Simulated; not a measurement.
**HfSiO4 (Hafnon): what the settings do to the optical spectrum**

How far do the settings move the optical read-outs of HfSiO4 (Hafnon)?

Calculated with an electronic-structure code; DFT, PBE, plane-wave PAW, default files, scalar-relativistic, independent-particle optical response without local fields.

## (1) Starting point

It takes space group I4_1/amd (No. 141, tetragonal). Conventional cell: a = 6.572 Å, b = 6.572 Å, c = 5.963 Å, α = 90.00°, β = 90.00°, γ = 90.00°. Hf has 8 O at 2.11 to 2.26 Å nearest. Si has 4 O at 1.62 Å nearest. Nearest to O lie 1 Si at 1.62 Å and 2 Hf at 2.11 to 2.26 Å. Farther neighbours and most contacts between anions are not listed.

## (2) Spectrum

With the density converged, the vertical transitions are summed over the zone.

File input.yaml:

```yaml
crystal:
  lattice:
    - [-3.28625, 3.28625, 2.9816]
    - [3.28625, -3.28625, 2.9816]
    - [3.28625, 3.28625, -2.9816]
  atoms:
    - { symbol: Hf, position: [0.0, 0.0, 0.0] }
    - { symbol: Hf, position: [0.75, 0.25, 0.5] }
    - { symbol: Si, position: [0.5, 0.5, 0.0] }
    - { symbol: Si, position: [0.25, 0.75, 0.5] }
    - { symbol: O, position: [0.6802, 0.4957, 0.8155] }
    - { symbol: O, position: [0.2457, 0.9302, 0.3155] }
    - { symbol: O, position: [0.6802, 0.8647, 0.1845] }
    - { symbol: O, position: [0.6147, 0.9302, 0.6845] }
    - { symbol: O, position: [0.0698, 0.3853, 0.3155] }
    - { symbol: O, position: [0.5043, 0.3198, 0.1845] }
    - { symbol: O, position: [0.0698, 0.7543, 0.6845] }
    - { symbol: O, position: [0.1353, 0.3198, 0.8155] }
kpoints:
  mp_grid: { grid: [5, 5, 5] }
scf:
  occupations: { method: fixed }
hamiltonian:
  xc: pbe
  pseudopotentials: { kind: paw }
output:
  optics:
    e_range: [0, 12]
    de: 0.05
    sigma: 0.15
    nscf_kmesh: { grid: [5, 5, 5] }
    bands: { spectra_wanted_up_to: 12 }
```

On the command line:

```console
dft run input.yaml --threads 4 --pin off --max-ram 8192MiB --backend cpu --events-out ev --progress --plain --runs-dir out
```

Numbers of over 12 decimals in the logs are rounded to 6 here.

Output:

```text
[...]
Crystal: 12 atoms, lattice volume = 128.798 Å³
Basis set: ecut = 420 eV, 2513 PW (Γ)
Bands: 66, of which v1, the nominal top of the filled ones, is band 54 counted from 1 (53 counted from 0)
[...]
Space group: I41/amd (ITA 141), of the structure as read, at distance tolerance 5.1e-5 Å
k-points: 18 of 125
[...]
preconditioner: auto → Resta (q_TF=auto, 2.649 Å⁻¹)  ε∞=4.6  [insulator: Δε(μ)=5.434 eV  Ē_g=17.690 eV  n_scr=42 (ndim 8)  ℏωp=33.4 eV  f_vac=0.044  ε∞_Penn≈4.6]
[...]
SCF 1 converged in 11 iterations: F = -37271.655168 eV  dr2 = 3.63e-13
[...]
SCF converged after 11 iterations
Free energy (F): -37271.655168 eV
[...]
Fermi energy:    10.083329 eV
[...]
(head of the table of spectra)
# eps_inf(xx yy zz) = 3.976829 3.976829 4.238295
# eps_inf_bands = all
# eps_inf_summed_bands(xx yy zz) = 3.762460 3.762460 4.044356
# eps_inf_completed(xx yy zz) = 3.976829 3.976829 4.238295
# k_sum = mesh_cells
# eps2_relative_error = 0.0005
# eps_inf_relative_error = 0.0046
# f_sum_n_eff(xx yy zz) = 47.089234 47.089234 48.803041 of n_electrons = 108.000000
# f_sum_n_eff_momentum_only(xx yy zz) = 46.118323 46.118323 48.025555
# n_bands = 92
# n_bands_set_by = photon_energy
# valid_up_to_ev = 19.856467
# evaluated_top_ev = 83.050000
# all_electron_strengths = true
# band_completion = completed
# lanczos_steps = 8
# wanted_up_to_ev = 12.000000
# change_inside_cells = 0.0004 (estimated)
```

Wall time 73 s (4 threads of Arm Neoverse V2, shared host); peak memory 1.6 GiB.

This step gave:

| Item | Value |
| --- | --- |
| electronic dielectric constant ε∞, mean over x, y and z (by symmetry where fewer were run) | 4.064 |
| absorption onset, first axis (α over 10⁴ cm⁻¹, or the direct gap if that lies higher) | 5.833 eV |
| main peak of Im epsilon, first axis | 8.415 eV |
| least direct gap on the mesh | 5.833 eV |
| bands summed | 92 |
| spectra valid up to | 19.86 eV |
| program's estimate of the k-sum error in Im epsilon | 0.05 % |
| electrons in the f-sum | 47.09 |

The Im ε has structure finer than the step of the table below, so its rows give means over 0.25 eV, whole bins alone (the curve runs from 0 to 12 eV). Peaks (eV: height): E ∥ x or y 6.100: 4.59, 8.400: 5.75, 9.850: 4.69; E ∥ z 7.300: 6.32, 8.350: 9.59.

The Im ε by photon energy; means over each step:

```
photon energy (eV)  E ∥ x or y    E ∥ z
              5.25      5.9e-6        0
              5.50      0.0143  0.00291
              5.75       0.785    0.208
              6.00        3.74     1.31
              6.25        4.34     2.16
              6.50        3.88     2.35
              6.75        2.75     2.98
              7.00        2.61     4.61
              7.25        3.26     6.09
              7.50        3.89     5.35
              7.75        4.93     5.24
              8.00        4.66     5.97
              8.25        5.11     8.59
              8.50        5.37     8.54
              8.75        3.90     7.42
              9.00        3.45     6.81
              9.25        3.98     5.91
              9.50        4.46     4.48
              9.75        4.62     4.04
             10.00        4.54     4.47
             10.25        4.16     4.14
             10.50        3.69     3.67
             10.75        3.71     3.92
             11.00        3.50     3.69
             11.25        2.90     3.75
             11.50        2.50     3.92
             11.75        2.70     3.39
```

## (3) Functional r2SCAN

r2SCAN is a meta-GGA; through the kinetic-energy density it tends to open gaps somewhat over a GGA.

This step: DFT, r2SCAN, plane-wave PAW, default files, scalar-relativistic, independent-particle optical response without local fields.

input.yaml: that of step 2 with these lines changed.

```diff
@@ -23,3 +23,3 @@
 hamiltonian:
-  xc: pbe
+  xc: r2scan
   pseudopotentials: { kind: paw }
```

Output:

```text
[...]
Crystal: 12 atoms, lattice volume = 128.798 Å³
Basis set: ecut = 500 eV, 3231 PW (Γ), exchange–correlation on 180×180×180 points (64 copies of the dense FFT grid, shifted against one another)
Bands: 66, of which v1, the nominal top of the filled ones, is band 54 counted from 1 (53 counted from 0)
[...]
k-points: 18 of 125
[...]
SCF 1 converged in 10 iterations: F = -37313.532829 eV  dr2 = 3.59e-12
[...]
SCF converged after 10 iterations
Free energy (F): -37313.532829 eV
[...]
Fermi energy:    9.653650 eV
[...]
(head of the table of spectra)
# eps_inf(xx yy zz) = 3.659158 3.659158 3.883012
# eps_inf_bands = all
# eps_inf_summed_bands(xx yy zz) = 3.448181 3.448181 3.691610
# eps_inf_completed(xx yy zz) = 3.659158 3.659158 3.883012
# k_sum = mesh_cells
# eps2_relative_error = 0.0026
# eps_inf_relative_error = 0.0044
# f_sum_n_eff(xx yy zz) = 48.611874 48.611874 50.419845 of n_electrons = 108.000000
# f_sum_n_eff_momentum_only(xx yy zz) = 43.994855 43.994855 45.800106
# n_bands = 92
# n_bands_set_by = photon_energy
# valid_up_to_ev = 21.127880
# evaluated_top_ev = 85.950000
# all_electron_strengths = true
# band_completion = completed
# lanczos_steps = 9
# wanted_up_to_ev = 12.000000
# change_inside_cells = 0.0004 (estimated)
```

It took 92 s on 4 threads; peak memory 2.1 GiB; 5.7 min of CPU time.

This step gave:

* electronic dielectric constant ε∞, mean over x, y and z (by symmetry where fewer were run): 3.734
* absorption onset, first axis (α over 10⁴ cm⁻¹, or the direct gap if that lies higher): 6.394 eV
* main peak of Im epsilon, first axis: 9.025 eV
* least direct gap on the mesh: 6.394 eV
* spectra valid up to: 21.13 eV
* program's estimate of the k-sum error in Im epsilon: 0.26 %
* electrons in the f-sum: 48.61

The runs together, line E ∥ x or y. Table of Im ε, E ∥ x or y by photon energy; read off at these points:

```
photon energy (eV)  base run  functional r2SCAN
             5.250         0                  0
             5.500   0.00266                  0
             5.750     0.574                  0
             6.000      4.01             2.0e-4
             6.100      4.59            0.00517
             6.250      4.33              0.159
             6.500      4.01               2.60
             6.700      2.87               4.11
             6.750      2.65               4.06
             7.000      2.56               3.68
             7.250      3.31               2.62
             7.500      3.78               2.06
             7.750      5.05               2.60
             8.000      4.60               3.02
             8.250      5.08               4.06
             8.400      5.75               4.54
             8.500      5.51               4.40
             8.750      3.82               4.20
             9.000      3.39               5.34
             9.050      3.47               5.34
             9.250      4.00               4.16
             9.500      4.49               3.11
             9.750      4.63               3.45
             9.850      4.69               3.73
            10.000      4.53               3.99
            10.250      4.17               4.09
            10.500      3.66               4.04
            10.750      3.74               4.12
            11.000      3.51               3.66
            11.250      2.90               3.38
            11.500      2.45               3.61
            11.750      2.74               3.34
            12.000      2.77               2.80
```

ε∞ goes from 4.06 to 3.73, the least direct gap goes from 5.83 to 6.39 eV, the onset goes from 5.83 to 6.39 eV and the main peak goes from 8.42 to 9.03 eV, at 1.3 times the base run's time.

## (4) Sum at the mesh points, shifted, 5×5×5

Without k·p interpolation the sum runs over the mesh points alone, as most programs do it; it is cheaper and noisier.

This step: DFT, PBE, plane-wave PAW, default files, scalar-relativistic, independent-particle optical response without local fields.

input.yaml: that of step 3 with these lines changed.

```diff
@@ -23,3 +23,3 @@
 hamiltonian:
-  xc: r2scan
+  xc: pbe
   pseudopotentials: { kind: paw }
@@ -30,3 +30,4 @@
     sigma: 0.15
-    nscf_kmesh: { grid: [5, 5, 5] }
+    nscf_kmesh: { grid: [5, 5, 5], shift: [0.5, 0.5, 0.5] }
+    kdotp_interpolation: "off"
     bands: { spectra_wanted_up_to: 12 }
```

Output:

```text
[...]
Crystal: 12 atoms, lattice volume = 128.798 Å³
Basis set: ecut = 420 eV, 2513 PW (Γ)
Bands: 66, of which v1, the nominal top of the filled ones, is band 54 counted from 1 (53 counted from 0)
[...]
k-points: 18 of 125
[...]
SCF 1 converged in 11 iterations: F = -37271.655168 eV  dr2 = 3.63e-13
[...]
SCF converged after 11 iterations
Free energy (F): -37271.655168 eV
[...]
Fermi energy:    10.083329 eV
[...]
(head of the table of spectra)
# eps_inf(xx yy zz) = 3.975991 3.975991 4.238408
# eps_inf_bands = all
# eps_inf_summed_bands(xx yy zz) = 3.761519 3.761519 4.044279
# eps_inf_completed(xx yy zz) = 3.975991 3.975991 4.238408
# k_sum = mesh_points (output.optics.kdotp_interpolation: off)
# eps_inf_relative_error = 0.0108
# f_sum_n_eff(xx yy zz) = 47.102161 47.102161 48.857602 of n_electrons = 108.000000
# f_sum_n_eff_momentum_only(xx yy zz) = 46.115212 46.115212 48.045460
# n_bands = 92
# n_bands_set_by = photon_energy
# valid_up_to_ev = 20.050521
# evaluated_top_ev = 83.050000
# all_electron_strengths = true
# band_completion = completed
# lanczos_steps = 8
# wanted_up_to_ev = 12.000000
```

Run time: 20 s. Hardware: 4 threads; peak memory 0.72 GiB; 73 s of CPU time.

Read-outs, printed or worked out from the files:

```
electronic dielectric constant ε∞, mean over x, y and z (by symmetry where fewer were run) : 4.063
least direct gap on the mesh                                                               : 5.835 eV
spectra valid up to                                                                        : 20.05 eV
electrons in the f-sum                                                                     : 47.10
```

The sum runs over mesh points 0.28 Å⁻¹ apart with no interpolation, so peaks are partly noise of the mesh and static values carry its error.

The Im ε, E ∥ x or y has structure finer than the step of the table below, so its rows give means over 0.5 eV, whole bins alone (the curve runs from 0 to 12 eV). Peaks (eV: height): base run 6.10: 4.59, 8.40: 5.75, 9.85: 4.69; sum at the mesh points, shifted, 5×5×5 6.15: 4.74, 8.40: 5.90, 9.90: 4.78.

The runs together, line E ∥ x or y. Im ε, E ∥ x or y against photon energy; means over each step:

```
photon energy (eV)  base run  sum at the mesh points, shifted, 5×5×5
               5.0         0                                       0
               5.5    0.0725                                  0.0806
               6.0      3.32                                    3.34
               6.5      3.73                                    3.75
               7.0      2.71                                    2.64
               7.5      4.01                                    4.09
               8.0      4.78                                    4.73
               8.5      5.09                                    5.08
               9.0      3.57                                    3.56
               9.5      4.41                                    4.50
              10.0      4.51                                    4.33
              10.5      3.76                                    4.04
              11.0      3.45                                    3.24
              11.5      2.60                                    2.76
```

ε∞ stays at 4.06 and the least direct gap stays at 5.83 eV, in 27 % of the base run's time.

## (5) One more variant

In this try the input is made faulty on purpose, to show what that does.

input.yaml: that of step 4 with these lines changed.

```diff
@@ -22,2 +22,3 @@
   occupations: { method: fixed }
+  max_iter: 60
 hamiltonian:
@@ -29,5 +30,5 @@
     de: 0.05
-    sigma: 0.15
-    nscf_kmesh: { grid: [5, 5, 5], shift: [0.5, 0.5, 0.5] }
+    sigma: 0.05
+    nscf_kmesh: { grid: [2, 2, 2] }
+    bands: { spectra_wanted_up_to: 12 }
     kdotp_interpolation: "off"
-    bands: { spectra_wanted_up_to: 12 }
```

Output:

```text
[...]
Crystal: 12 atoms, lattice volume = 128.798 Å³
Basis set: ecut = 420 eV, 2513 PW (Γ)
Bands: 66, of which v1, the nominal top of the filled ones, is band 54 counted from 1 (53 counted from 0)
Symmetry: 16 space group operations
[...]
k-points: 18 of 125
[...]
SCF iter   1: F=—  HF=-37271.653002 eV  |F-HF|=—  |Δ(HF+E_count)|=         —  Δρ=1.99e-3  dr2=3.43e-3  ethr=1.77e-3  ⟨swp⟩=4.9  Hψ=4311  notcnv=0  defer=176
[...]
SCF iter  11: F=-37271.655168 eV  HF=-37271.655168 eV  |F-HF|=0.00e0  |Δ(HF+E_count)|=  1.46e-11  Δρ=1.87e-8  dr2=3.63e-13  ethr=1.00e-12  ⟨swp⟩=10.6  Hψ=4054  notcnv=0
SCF 1 converged in 11 iterations: F = -37271.655168 eV  dr2 = 3.63e-13
[...]
NSCF: frozen V_eff on 4 k-points
[...]
SCF converged after 11 iterations
Free energy (F): -37271.655168 eV
[...]
Internal energy: -37271.655168 eV  (E = F + TS)
E sigma→0 (E₀):  -37271.655168 eV
Fermi energy:    10.083329 eV
[...]
--- Band table (eV; the first three rows and the last of 18) ---
  k-point 0: bands = [... 50 lower, 9.5204, 9.5204, 9.5375, 10.0833, 15.9282, 16.1983, 16.3382, 16.3813, ... 8 higher]
  k-point 1: bands = [... 50 lower, 9.2775, 9.3933, 9.5411, 9.9208, 15.7903, 15.8947, 16.2913, 16.3584, ... 8 higher]
  k-point 2: bands = [... 50 lower, 9.2059, 9.2609, 9.4782, 9.5925, 15.5811, 15.5967, 16.4635, 16.4962, ... 8 higher]
  k-point 17: bands = [... 50 lower, 9.0018, 9.0876, 9.1509, 9.2559, 16.2086, 16.2589, 16.7492, 16.8403, ... 8 higher]
```

Wall time 9.2 s (4 threads); peak memory 0.54 GiB.

The run finished. A setting was moved off its sound value on purpose, so it serves as a test and not as the result.

The fault put into the input: a coarse mesh summed at its points with narrow lines (output.optics.kdotp_interpolation = "off", output.optics.nscf_kmesh.grid = [2, 2, 2] and output.optics.sigma = 0.05).

The cure is to go back to the base run's input.

ε∞ goes from 4.06 to 4.13 and the least direct gap goes from 5.83 to 5.84 eV, in 13 % of the base run's time. The lines are 0.05 eV wide here and 0.15 eV there, which moves peaks by itself.

The Im ε, E ∥ x or y has structure finer than the step of the table below, so its rows give means over 0.5 eV, whole bins alone (the curve runs from 0 to 12 eV). Peaks (eV: height): sound run 6.10: 4.59, 8.40: 5.75, 9.85: 4.69; this run 6.05: 16.4, 6.55: 9.81, 7.55: 11.0, 8.15: 8.38, 8.60: 15.8, 11.05: 9.75, 11.60: 9.41.

The runs together, line E ∥ x or y. Im ε, E ∥ x or y against photon energy; means over each step:

```
photon energy (eV)  sound run  this run
               5.0          0         0
               5.5     0.0725         0
               6.0       3.32      4.02
               6.5       3.73      4.02
               7.0       2.71      3.04
               7.5       4.01      4.21
               8.0       4.78      2.95
               8.5       5.09      7.35
               9.0       3.57      2.84
               9.5       4.41      4.52
              10.0       4.51      4.18
              10.5       3.76      3.93
              11.0       3.45      3.81
              11.5       2.60      4.55
```

## (6) Sum at the mesh points, 5×5×5

input.yaml: that of step 5 with these lines changed.

```diff
@@ -22,3 +22,2 @@
   occupations: { method: fixed }
-  max_iter: 60
 hamiltonian:
@@ -30,5 +29,5 @@
     de: 0.05
-    sigma: 0.05
-    nscf_kmesh: { grid: [2, 2, 2] }
+    sigma: 0.15
+    nscf_kmesh: { grid: [5, 5, 5] }
+    kdotp_interpolation: "off"
     bands: { spectra_wanted_up_to: 12 }
-    kdotp_interpolation: "off"
```

Output:

```text
[...]
Crystal: 12 atoms, lattice volume = 128.798 Å³
Basis set: ecut = 420 eV, 2513 PW (Γ)
Bands: 66, of which v1, the nominal top of the filled ones, is band 54 counted from 1 (53 counted from 0)
[...]
k-points: 18 of 125
[...]
SCF 1 converged in 11 iterations: F = -37271.655168 eV  dr2 = 3.63e-13
[...]
SCF converged after 11 iterations
Free energy (F): -37271.655168 eV
[...]
Fermi energy:    10.083329 eV
[...]
(head of the table of spectra)
# eps_inf(xx yy zz) = 3.975957 3.975957 4.238373
# eps_inf_bands = all
# eps_inf_summed_bands(xx yy zz) = 3.761589 3.761589 4.044434
# eps_inf_completed(xx yy zz) = 3.975957 3.975957 4.238373
# k_sum = mesh_points (output.optics.kdotp_interpolation: off)
# eps_inf_relative_error = 0.0107
# f_sum_n_eff(xx yy zz) = 47.109635 47.109635 48.871420 of n_electrons = 108.000000
# f_sum_n_eff_momentum_only(xx yy zz) = 46.121579 46.121579 48.060184
# n_bands = 92
# n_bands_set_by = photon_energy
# valid_up_to_ev = 19.933397
# evaluated_top_ev = 82.800000
# all_electron_strengths = true
# band_completion = completed
# lanczos_steps = 8
# wanted_up_to_ev = 12.000000
```

Run time: 20 s. Hardware: 4 threads; peak memory 0.72 GiB; 73 s of CPU time.

This step gave:

```
least direct gap on the mesh : 5.833 eV
spectra valid up to          : 19.93 eV
electrons in the f-sum       : 47.11
```

The sum runs over mesh points 0.28 Å⁻¹ apart with no interpolation, so peaks are partly noise of the mesh and static values carry its error.

(Part 1 of 2 ends here.)

[Logs are printed without paths, hosts, clocks, repeated set-up lines and the standing remarks that a program may print on its own settings, such as how far it seeks lower states.]

[Hosts, paths, dates, database ids (printed as entryN), source tags and the programs' standing remarks are cut or masked in the printed files.]
